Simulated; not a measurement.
**V_S (site 1) in SrAl2S4 (Cccm): charge-transition levels and formation energies**

Aim: at which Fermi levels does V_S (site 1) in SrAl2S4 (Cccm) change its charge? The model is a cell of 56 host atoms with 1 S taken out.

Main program and level: unnamed code; place-levels on PBEsol runs: charge-transition levels and formation energies with image-charge correction and potential alignment at the atomic sites.

Report form: the programs' logs are mostly left out.

### Step 1. The starting structure

The cell holds 55 atoms: 8 Sr, 16 Al and 31 S. Cell: a = 14.695 Å, b = 11.978 Å, c = 11.937 Å, α = 75.8°, β = 52.2°, γ = 52.0°. It derives from SrAl2S4 (space group Cccm). Nearest the centre at fractional (0.324, 0.676, 0.591): Al13 at 2.25 Å, Al10 at 2.29 Å, Sr6 at 3.07 Å, Sr2 at 3.07 Å, S29 at 3.27 Å, S28 at 3.42 Å, S30 at 3.63 Å, Al12 at 3.71 Å.

The host's dielectric constants go in as inputs: (5.15, 4.65, 4.64) for the electrons alone, (9.32, 8.46, 7.92) with the ions, from a response run on this crystal (DFPT, PBEsol) at that run's own cell.

The cell's shortest repeat is 11.8 Å.

### Step 2. The runs of each charge state

Levels follow from differences of total energies between charge states, each relaxed by itself.

Random displacements of about 0.05 Å break the site symmetry at the start, so that the relaxation can reach a distorted minimum if there is one. Forces are taken at one point at (¼, ¼, ¼). The cell holds 1 electron more than the neutral one, with a uniform background that keeps it neutral on the whole. The electron count is odd, so at least one spin is unpaired; this run locks the moment at 1 μB.

The sampling was tested on the host first: at the k-points planned (1x1x1 shifted 0.25 0.25 0.25) its energy lies 0.001 eV an atom from the dense-mesh value, under the bound of 0.02 eV set for this test; that bounds the host's error, not the defect's.

One of the inputs; charge, spin and start change from state to state.

File qm1_M1.relax/input.yaml:

```yaml
crystal:
  lattice:
    - [0.0, 10.36681709, 10.41477452]
    - [5.91708563, 0.0, 10.41477452]
    - [5.91708563, 10.36681709, 0.0]
  atoms:
    - { symbol: Sr, position: [0.375, 0.875, 0.125] }
    - { symbol: Sr, position: [0.375, 0.875, 0.625] }
    - { symbol: Sr, position: [0.875, 0.375, 0.125] }
[... 3 atom lines left out ...]
    - { symbol: Sr, position: [0.625, 0.125, 0.375] }
[... 3 atom lines left out ...]
    - { symbol: Al, position: [0.61860939, 0.38139061, 0.11981368] }
    - { symbol: Al, position: [0.61860939, 0.38139061, 0.61981368] }
    - { symbol: Al, position: [0.38139061, 0.61860939, 0.38018632] }
    - { symbol: Al, position: [0.38139061, 0.61860939, 0.88018632] }
    - { symbol: Al, position: [0.88139061, 0.11860939, 0.38018632] }
[... 1 atom line left out ...]
    - { symbol: Al, position: [0.36981368, 0.13018632, 0.36860939] }
[... 11 atom lines left out ...]
    - { symbol: S, position: [0.17636385, 0.82363615, 0.40893283] }
    - { symbol: S, position: [0.17636385, 0.82363615, 0.90893283] }
    - { symbol: S, position: [0.67636385, 0.32363615, 0.40893283] }
[... 9 atom lines left out ...]
    - { symbol: S, position: [0.41743096, 0.91743096, 0.33256904] }
[... 4 atom lines left out ...]
    - { symbol: S, position: [0.08256904, 0.08256904, 0.66743096] }
    - { symbol: S, position: [0.58256904, 0.58256904, 0.16743096] }
    - { symbol: S, position: [0.58256904, 0.58256904, 0.66743096] }
[... 1 atom line left out ...]
    - { symbol: S, position: [0.08256904, 0.58256904, 0.66743096] }
[... 2 atom lines left out ...]
    - { symbol: S, position: [0.41743096, 0.41743096, 0.33256904] }
    - { symbol: S, position: [0.41743096, 0.41743096, 0.83256904] }
[... 1 atom line left out ...]
    - { symbol: S, position: [0.91743096, 0.91743096, 0.83256904] }
  supercell: [1, 1, 1]
  defects: [{ vacancy: 25 }]
total_charge: -1
basis:
  ecutwfc: 420
  xc_grid: 2
hamiltonian:
  xc: pbesol
kpoints:
  mp_grid: { grid: [1, 1, 1], shift: [0.25, 0.25, 0.25] }
magnetization:
  spin_polarized: true
  initial_magnetization: 1
  spin_locking: { lock_magnetization: hard }
scf:
  occupations: { method: fixed }
  max_iter: 100
output:
  forces: true
  charged_corrections: { epsilon: [5.15, 4.65, 4.64], static_epsilon: [9.32, 8.46, 7.92] }
relax:
  f_tol: 0.02
  max_steps: 80
  random_displacement: { amplitude: 0.05, seed: 2540 }
checkpoint:
  write: "../qm1_M1.relax.run"
  compress: false
  write_wavefunctions: true
  write_every: 100000
```

Launch:

```
$ dft run input.yaml --threads 4 --pin off --max-ram 7536MiB --backend cpu --events-out ev --progress --plain --runs-dir out
```

Defect states can disperse in a cell of this size, so the energy is taken again at a 2×2×2 shifted mesh, on the relaxed structure.

The run of this state that the levels use, under PBEsol:

File qm1_M1.point/input.yaml:

```yaml
crystal:
  checkpoint: "../qm1_M1.relax.run"
  host: checkpoint
total_charge: -1
basis:
  ecutwfc: 420
  xc_grid: 2
hamiltonian:
  xc: pbesol
kpoints:
  mp_grid: { grid: [2, 2, 2], shift: [0.5, 0.5, 0.5] }
magnetization:
  spin_polarized: true
  initial_magnetization: 1
  spin_locking: { lock_magnetization: hard }
scf:
  occupations: { method: fermi_dirac, width: 0.01 }
  max_iter: 100
output:
  forces: true
  eigenvalues: true
  charged_corrections:
    epsilon: [5.15, 4.65, 4.64]
    static_epsilon: [9.32, 8.46, 7.92]
    defect_position: [0.323636, 0.676364, 0.591067]
  eigenstates: { localisation: true }
  populations: true
  efg: {}
checkpoint:
  read: "../qm1_M1.relax.run"
  write: "../qm1_M1.point.run"
  compress: false
  write_wavefunctions: false
  write_every: 100000
```

Relaxations under PBEsol at one point at (¼, ¼, ¼); times on 4 threads of Arm Neoverse V1, shared host:

```csv
charge,moment (μB),occupations,outcome,steps,largest displacement against the far atoms (Å),time
−1,1,fixed,converged,10,0.47,3.8 min
0,0,fixed,converged,6,0.25,65 s
+1,1,fixed,converged,14,1.16,5.2 min
+2,0,fixed,converged,11,1.20,1.8 min
```

Single points under PBEsol at a 2×2×2 shifted mesh; times on 4 threads of Arm Neoverse V1, shared host:

```csv
charge,moment (μB),occupations,outcome,time
−1,1,fermi-dirac,converged,3.1 min
0,0,fermi-dirac,converged,86 s
+1,1,fermi-dirac,converged,2.8 min
+2,0,fermi-dirac,converged,88 s
```

Distances (Å) from the ideal centre to the nearest atoms after relaxation with PBEsol:

```csv
charge,moment (μB),1.,2.,3.,4.,5.,6.
−1,1,Al 1.88,Al 2.04,Sr 2.96,Sr 3.07,S 3.23,S 3.33
0,0,Al 2.02,Al 2.18,Sr 3.11,Sr 3.12,S 3.19,S 3.54
+1,1,Al 2.02,Sr 3.14,Sr 3.14,S 3.15,S 3.37,Al 3.41
+2,0,Al 2.70,S 3.16,Sr 3.23,Sr 3.23,Al 3.45,S 3.47
```

### Step 3. place-levels, PBEsol

A charged cell interacts with its images and the background, and its potential has another zero than the host's. place-levels removes the first by a point-charge model, screened by the static dielectric constant since the ions have relaxed around the charge, and the second by comparing potentials at atoms far from the defect.

The host is a run of the defect-free crystal in the same cutoffs, grids and k-points, so that basis and sampling errors cancel in part in the differences. Its band edges come from a run of the primitive cell that searches the zone for them. The host is run in a cell of 28 atoms on a matching mesh. Chemical potentials are energies per atom of S (S12 rings, Pnnm, not the stable S8 form), run with the same functional and cutoff.

File levels.point.yaml:

```yaml
host:
  run: host.point.run
  levels_from: { run: edges.point.run }
states: [qm1_M1.point.run, q0.point.run, qp1_M1.point.run, qp2.point.run]
geometry_from:
  qm1_M1.point.run: qm1_M1.relax.run
  q0.point.run: q0.relax.run
  qp1_M1.point.run: qp1_M1.relax.run
  qp2.point.run: qp2.relax.run
  host.point.run: host.relax.run
chemical_potentials:
  S:
    energy: -884.879081
    dataset: "<sha256 of the dataset>"
epsilon: [5.15, 4.65, 4.64]
static_epsilon: [9.32, 8.46, 7.92]
vertical:
  - { from: qm1_M1.point.run, to: qm1_M1.point_neutral.run }
  - { from: qp1_M1.point.run, to: qp1_M1.point_neutral.run }
  - { from: qp2.point.run, to: qp2.point_neutral.run }
```

Launch:

```
$ dft place-levels levels.point.yaml -- --threads 4 --pin off --max-ram 7536MiB
```

Run time: 0.49 s. Hardware: 4 threads of Arm Neoverse V1, shared host.

Under PBEsol the gap is 3.80 eV, (+2/+1) 1.21, (+1/0) 1.34, (0/−1) 3.45 eV.

Levels between the charges placed, in eV above the valence top:

```csv
,gap (eV),(+2/+1),(+1/0),(0/−1)
PBEsol,3.80,1.21,1.34,3.45
```

Corrections by state:

```csv
charge,moment (μB),image terms and alignment (eV),band filling (eV),ε used,"over the lowest of its charge, as the program ranks them, band filling apart (eV)"
+2,0.0,0.431,-,"principal values (7.92, 8.46, 9.32)",0.000
+1,1.0,0.018,-,"principal values (7.92, 8.46, 9.32)",0.000
0,0.0,0.000,-,-,0.000
−1,1.0,0.350,-,"principal values (7.92, 8.46, 9.32)",0.000
```

The charged structures listed were also run neutral, and place-levels reads from each pair, by the potential or the spins, how wide the charge is by which they differ; that can be the carrier of either run.

```csv
charge,rms radius (Å),spread where it is widest against the cell (Å),wide from (Å),reading
+2,2.6,1.52,1.60,narrow
+1,1.7,1.14,1.60,narrow
−1,3.2,2.16,1.60,wide
```

The neutral runs of these pairs need not share the spin of the lowest neutral state, and very wide values only mean spread over the cell.

From the program's caveats on the states, each cut to its opening words:

- charge +2: it parts from the run that its charge is read beside by 2 carriers, of which the mean alone is read, by its potential at epsilon [5.15, 4.65, 4.64], taken for [...]
- charge +2: its alignment with the host at atomic sites is doubtful: the mean over the far sites moves by -0.1303 eV from their farther parts to their nearer, more than [...]
- charge +2: the far atoms show a dipole or second moment of the defect's charge, for which the correction takes or leaves out 0.428 eV: further moments aren't read, and [...]
- charge +2: its displacements don't fall off away from the defect: farther atoms stand 0.049 Å off the host's places
- charge +1 (1 μB): its alignment with the host at atomic sites is doubtful: the mean over the far sites moves by -0.1008 eV from their farther parts to their nearer, more than [...]
- charge +1 (1 μB): the far atoms show a dipole or second moment of the defect's charge, for which the correction takes or leaves out 0.465 eV: further moments aren't read, and [...]
- charge +1 (1 μB): its displacements don't fall off away from the defect: farther atoms stand 0.06 Å off the host's places
- charge 0: its displacements don't fall off away from the defect: farther atoms stand 0.022 Å off the host's places
- charge −1 (1 μB): it parts from the run at its places by a charge that spreads by about 2.2 Å along one vector (1.6 Å or more is wide), by its potential at epsilon [5.15, 4.65, [...]
- charge −1 (1 μB): the far atoms show a dipole or second moment of the defect's charge, for which the correction takes or leaves out 0.086 eV: further moments aren't read, and [...]
- charge −1 (1 μB): its displacements don't fall off away from the defect: farther atoms stand 0.024 Å off the host's places

Chemical potentials of the elements' reference phases, run alike. Formation energies (elemental references), with the Fermi level at the valence top and at the conduction bottom (gap 3.80 eV):

```csv
charge,at valence top (eV),at conduction bottom (eV),correction included (eV)
+2,1.00,8.60,0.43
+1,2.21,6.01,0.02
0,3.56,3.56,0.00
−1,7.01,3.21,0.35
```

Fermi level (eV), lowest formation energy (eV) and a bar from the least value:
```
     0.00       1.00 
     0.35       1.69 ########
     0.69       2.38 ################
     1.04       3.07 ########################
     1.38       3.56 ##############################
     1.73       3.56 ##############################
     2.07       3.56 ##############################
     2.42       3.56 ##############################
     2.76       3.56 ##############################
     3.11       3.56 ##############################
     3.45       3.55 ##############################
     3.80       3.21 ##########################
```

### Step 4. The same at the relaxations' own k-points

The relaxations' own energies give the levels at their sampling, for comparison.

File levels.relax_mesh.yaml:

```yaml
host:
  run: host.relax.run
  levels_from: { run: edges.relax.run }
states: [qm1_M1.relax.run, q0.relax.run, qp1_M1.relax.run, qp2.relax.run]
chemical_potentials:
  S:
    energy: -884.879081
    dataset: "<sha256 of the dataset>"
```

Launch:

```
$ dft place-levels levels.relax_mesh.yaml -- --threads 4 --pin off --max-ram 7536MiB
```

It took 0.17 s on 4 threads.

Levels between neighbouring charges, in eV above the valence top:

```csv
,gap (eV),(+2/+1),(+1/0),(0/−1)
"one point at (¼, ¼, ¼)",3.80,1.21,1.32,3.45
a 2×2×2 shifted mesh,3.80,1.21,1.34,3.45
```

Going from one point at (¼, ¼, ¼) to a 2×2×2 shifted mesh moves the levels that carry no band-filling term by up to 0.02 eV and formation energies against the elements by up to 0.03 eV.

### Step 5. Levels against the band edges, LDA

LDA on the same structure is run to see how far the result rests on the functional, though not on the errors that semilocal functionals share; the sampling changes too, to one point at (¼, ¼, ¼), so differences hold both changes.

File qm1_M1.lda/input.yaml:

```yaml
crystal:
  checkpoint: "../qm1_M1.relax.run"
  host: checkpoint
total_charge: -1
basis:
  ecutwfc: 420
  xc_grid: 2
hamiltonian:
  xc: lda
kpoints:
  mp_grid: { grid: [1, 1, 1], shift: [0.25, 0.25, 0.25] }
magnetization:
  spin_polarized: true
  initial_magnetization: 1
  spin_locking: { lock_magnetization: hard }
scf:
  occupations: { method: fermi_dirac, width: 0.01 }
  max_iter: 100
output:
  forces: true
  eigenvalues: true
  charged_corrections:
    epsilon: [5.15, 4.65, 4.64]
    static_epsilon: [9.32, 8.46, 7.92]
    defect_position: [0.323636, 0.676364, 0.591067]
checkpoint:
  write: "../qm1_M1.lda.run"
  compress: false
  write_wavefunctions: false
  write_every: 100000
```

Elapsed: 45 s, on 4 threads; peak memory 2.8 GiB.

File levels.lda.yaml:

```yaml
host:
  run: host.lda.run
  levels_from: { run: edges.lda.run }
states: [qm1_M1.lda.run, q0.lda.run, qp1_M1.lda.run, qp2.lda.run]
geometry_from:
  qm1_M1.lda.run: qm1_M1.relax.run
  q0.lda.run: q0.relax.run
  qp1_M1.lda.run: qp1_M1.relax.run
  qp2.lda.run: qp2.relax.run
  host.lda.run: host.relax.run
chemical_potentials:
  S:
    energy: -869.479588
    dataset: "<sha256 of the dataset>"
```

Launch:

```
$ dft place-levels levels.lda.yaml -- --threads 4 --pin off --max-ram 7536MiB
```

It took 0.26 s on 4 threads.

Under LDA the gap is 3.67 eV, (+2/+1) 1.31, (+1/0) 1.29, (0/−1) 3.45 eV; the steps are inverted, so the lowest state changes at (+2/0) 1.30 eV.

### Step 6. What a wrong or other choice does

In this try the input is made faulty on purpose, to show what that does.

A choice is tested by changing it alone.

levels.try0.yaml is levels.point.yaml with these lines changed:

```diff
-static_epsilon: [9.32, 8.46, 7.92]
+static_epsilon: [5.15, 4.65, 4.64]
```

Launch:

```
$ dft place-levels levels.try0.yaml -- --threads 4 --pin off --max-ram 7536MiB
```

Elapsed: 0.45 s, on 4 threads of Arm Neoverse V1, shared host.

The change: the electronic dielectric constant for relaxed ions.

Levels in eV above the valence top; the changed ones are not the defect's:

```csv
,gap (eV),(+2/+1),(+1/0),(0/−1)
changed,3.80,0.87,1.23,3.56
as set up,3.80,1.21,1.34,3.45
```

The largest shift is 0.34 eV.

### Step 7. Cost and result

Levels between neighbouring charges, in eV above each run's own valence top:

```csv
,gap (eV),(+2/+1),(+1/0),(0/−1),CPU time a state at this stage (restarts are quicker than cold starts)
"PBEsol, 2×2×2 shifted mesh",3.80,1.21,1.34,3.45,8.5 min
"LDA on PBEsol structures, (¼, ¼, ¼)",3.67,1.31,1.29,3.45,2 min
```

### Step 8. Results

* gap of the host: 3.80 eV (PBEsol)
* level (plus 2/plus 1): 1.21 eV above the valence top
* level (plus 1/0): 1.34 eV above the valence top
* level (0/minus 1): 3.45 eV above the valence top
* lowest of the charges placed, just above the valence top (0.02 eV): +2
* lowest of the charges placed, just below the conduction bottom (0.02 eV): −1
* lowest formation energy at mid-gap of the charges run, elemental references: 3.56 eV

In words: Of the charges placed (−1, 0, +1 and +2), the lowest changes at 1.21 eV (+2/+1), 1.34 eV (+1/0) and 3.45 eV (0/−1) above the valence top, in a gap of 3.80 eV. (0/−1) lies nearer to a band edge than the share of the finite-size correction in it (0.35 eV), and that correction holds for a localised charge alone. Charges above +2 and below −1 were not placed, so these runs say nothing of levels that involve them. States placed: +2 at 0 μB; +1 at 1 μB; 0 at 0 μB; −1 at 1 μB. Other spin states or structures, where not listed, weren't placed. Going from one point at (¼, ¼, ¼) to a 2×2×2 shifted mesh moves the levels that carry no band-filling term by up to 0.02 eV and formation energies against the elements by up to 0.03 eV. The program doubts the alignment of potentials for at least one state, a sign that the cell is small. Limits: PBEsol makes the gap too small and tends to spread out bound carriers.

[Logs are printed without paths, hosts, clocks, repeated set-up lines and the standing remarks that a program may print on its own settings, such as how far it seeks lower states.]

[Hosts, paths, dates, database ids (printed as entryN), source tags and the programs' standing remarks are cut or masked in the printed files.]

[Where a table of states has a column of steps, it counts the stored structures, which are thinned; the runs took as many ionic steps or more.]

[A defect's name tells the site on which it was built; relaxed atoms can leave that site.]

[For some hosts the program warned that the k-mesh of the response run may be too coarse for force constants and the static dielectric constant; such warnings are not shown here.]
